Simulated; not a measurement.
# NiO (R-3m): converging a phonon calculation

Wanted: convergence of the phonons of NiO (R-3m) against cost.

Program: an electronic-structure code. Level of theory: DFT PBEsol, scalar-relativistic, plane waves, PAW. Results are calculated unless marked as measured.

Most raw output is cut from this account.

### Step 1. Starting point

The structure is trigonal, space group R-3m (No. 166). Conventional cell: a = 2.923 Å, b = 2.923 Å, c = 7.088 Å, α = 90.00°, β = 90.00°, γ = 120.00°. Nearest to Ni lie 6 O at 2.06 Å. O has 6 Ni at 2.06 Å nearest. Farther neighbours and most contacts between anions are not listed.

### Step 2. Tight relaxation

Phonons need a cell at rest on their own settings, so the relaxation is repeated with tight tolerances on forces and stress on the k mesh and occupations of the first response run.

input.yaml

```yaml
crystal:
  lattice:
    - [2.0668527764, 0.0, -2.0668527764]
    - [2.0668527764, -2.0668527764, 0.0]
    - [-2.0390409449, -2.0390409449, -4.1058937214]
  atoms:
    - { symbol: Ni, position: [0.0, 0.5, 0.5], spin: -1.42 }
    - { symbol: Ni, position: [0.0, 0.0, 0.0], spin: 1.42 }
    - { symbol: O, position: [0.5, 0.25, 0.75] }
    - { symbol: O, position: [0.5, 0.75, 0.25] }
kpoints:
  mp_grid: { grid: [12, 12, 12] }
hamiltonian:
  xc: pbesol
scf:
  occupations: { method: gaussian, width: 0.02 }
output:
  forces: true
  stress: true
  eigenvalues: true
  populations: true
magnetization:
  spin_polarized: true
relax:
  adjacent_minimum: "off"
  f_tol: 0.001
  max_steps: 60
  cell: { stress_tol: 0.01 }
```

The run is started by

```sh
$ dft run input.yaml --threads 4 --pin off --max-ram 7168MiB --backend cpu --events-out ev --progress --plain --runs-dir out
```

Elapsed: 16 s, on 4 threads of Arm Neoverse V1, shared host; peak memory 0.58 GiB.

Little changed from the start: no atom moved by 0.005 Å and no cell edge by 0.1 %.

This step gave:

```
absolute magnetization : 2.858 μB
site moments           : -1.289, 1.289, 5.06e-17, -2.88e-17 μB
pressure               : -0.003479 GPa
gap on the k-mesh      : 0.7497 eV
volume per atom        : 8.740 Å³
gap by spin            : 0.7497, 0.7497 eV
direct gap on mesh     : 0.9369 eV
```

The forces vanish by symmetry and the pressure is -0.003 GPa, within the tolerances set. The cell now holds 8.74 Å³/atom.

### Step 3. Modes at Γ

The zone centre is the only wavevector solved here; it holds the modes that light can see, as far as symmetry allows. The response to a homogeneous field gives the Born charges and the dielectric tensor.

input.yaml, the sections that differ from step 2:

```yaml
crystal:
  lattice:
    - [2.0668727463, 0.0, -2.0668727463]
    - [2.0668727463, -2.0668727463, 0.0]
    - [-2.0389386787, -2.0389386787, -4.1058114251]
  atoms:
    - { symbol: Ni, position: [0.0, 0.5, 0.5], spin: -1.42 }
    - { symbol: Ni, position: [0.0, 0.0, 0.0], spin: 1.42 }
    - { symbol: O, position: [0.5, 0.25, 0.75] }
    - { symbol: O, position: [0.5, 0.75, 0.25] }
output:
  eigenvalues: true
  populations: true
phonons:
  method: dfpt
  dielectric: true
  rigid_motions: translations
# kpoints, hamiltonian, scf, magnetization: as in step 2
# relax: removed
```

Elapsed: 7.3 min, on 4 threads; peak memory 4.7 GiB; 28 min of CPU time.

Numbers from this step:

- absolute magnetization: 2.860 μB
- site moments: -1.289, 1.289, 9.20e-17, -7.02e-17 μB
- sum-rule residual before enforcement: 2.97e-4 eV/Å²
- miss of the charge sum rule: 0.002868 e
- estimated error of the dielectric tensor: 0.06946
- estimated error of the Born charges: 0.02008 e
- highest optical mode at the zone centre (no LO-TO term): 431.8 cm⁻¹
- lowest optical zone-centre mode: 191.1 cm⁻¹
- mean high-frequency dielectric constant: 22.36
- largest Born charge (third of the trace): 2.313 e
- mean static dielectric constant: 32.24
- top of the zone-centre spectrum with the field: 431.8 cm⁻¹

Without the LO-TO term. Patterns of degenerate modes are one choice out of their space. Modes at Γ, with each element's share of the kinetic energy:

```csv
mode,frequency (cm⁻¹),Ni %,O %
1,0.0,79,21
2,0.0,79,21
3,0.0,79,21
4,191.1,100,0
5,191.1,100,0
6,273.3,0,100
7,273.3,0,100
8,277.2,100,0
9,322.5,21,79
10,373.0,21,79
11,373.0,21,79
12,431.8,0,100
```

Displacements in mode 4 (191.1 cm⁻¹), the largest set to 1:
```
Ni1 -1.00  0.66  0.34
Ni2  1.00 -0.66 -0.34
O3   0.00  0.00  0.00
O4   0.00  0.00  0.00
```

Displacements in mode 10 (373.0 cm⁻¹), the largest set to 1:
```
Ni1  0.10 -0.27  0.17
Ni2  0.10 -0.27  0.17
O3  -0.36  1.00 -0.64
O4  -0.36  1.00 -0.64
```

Before it was imposed, the acoustic sum rule was missed by 3.0e-4 eV/Å² and the charge sum rule by 0.0029 e. Small misses are needed for a sound result but don't prove that mesh and cutoff are converged. The lowest optical mode is real, 191 cm⁻¹.

### Step 4. Another k mesh, k-mesh 4×4×4, q mesh 2×2×2

The k mesh is changed to 4×4×4 on a small fixed q mesh, to find the coarsest that serves.

input.yaml, the sections that differ from step 3:

```yaml
kpoints:
  mp_grid: { grid: [4, 4, 4] }
phonons:
  method: dfpt
  dielectric: true
  rigid_motions: translations
  qmesh: [2, 2, 2]
  temperatures: { t_max: 1000, t_step: 50 }
  qpath:
    path:
      - [[0.0, 0.0, 0.0], [0.0, 0.0, -1.0], [0.49656914, 0.24828457, -0.75171543]]
      - [[0.75171543, 0.50343086, 0.0], [0.5, 0.0, 0.0], [0.0, 0.0, 0.0], [0.75171543, 0.37585772, 0.37585772]]
      - [[0.62414228, 0.37585772, -0.37585772], [0.5, 0.5, -0.5], [0.0, 0.0, 0.0]]
    npoints: 10
# crystal, hamiltonian, scf, output, magnetization: as in step 3
```

It took 2.6 min on 4 threads; peak memory 3 GiB; 10 min of CPU time.

The run finished; it serves as a test, and its numbers are not taken as the result.

### Step 5. Another k mesh, k-mesh 6×6×6, q mesh 2×2×2

The k mesh is changed to 6×6×6 on a small fixed q mesh, to find the coarsest that serves.

Changes to input.yaml since step 4:

```diff
@@ -11,3 +11,3 @@
 kpoints:
-  mp_grid: { grid: [4, 4, 4] }
+  mp_grid: { grid: [6, 6, 6] }
 hamiltonian:
```

Run time: 5.3 min. Hardware: 4 threads; peak memory 6.7 GiB; 20 min of CPU time.

The run finished; it serves as a test, and its numbers are not taken as the result.

### Step 6. Summary of results

```
highest optical mode at the zone centre (no LO-TO term), k-mesh 4×4×4 : 435 cm⁻¹
highest optical mode at the zone centre (no LO-TO term), k-mesh 6×6×6 : 432 cm⁻¹
```

**Reading.** Over the whole k mesh series, coarse runs included, the lowest mode on the q mesh (acoustic modes at Γ apart) runs from 125.3 to 125.8 cm⁻¹; the two finest runs still differ by up to 23.5 cm⁻¹ in a solved mode, so convergence is not shown. All runs share the cell relaxed at the base settings, which is not exactly at rest under another k mesh or cutoff. The magnetic order is imposed (antiferromagnetic, q = (0.5, 0.5, 0.5), in the reciprocal basis of the primitive cell) and the runs use its cell of 4 atoms, a multiple of the chemical cell, so that Γ here also holds zone-boundary modes of the chemical cell; it can lower the symmetry of the database entry. The magnetic state is the one that the run reached from its starting moments; a lower one was not ruled out. These are harmonic frequencies at zero temperature: anharmonic shifts, linewidths and thermal expansion are left out.

[Logs are printed without paths, hosts, clocks, repeated set-up lines and the standing remarks that a program may print on its own settings, such as how far it seeks lower states.]

[Hosts, paths, dates, database ids (printed as entryN), source tags and the programs' standing remarks are cut or masked in the printed files.]
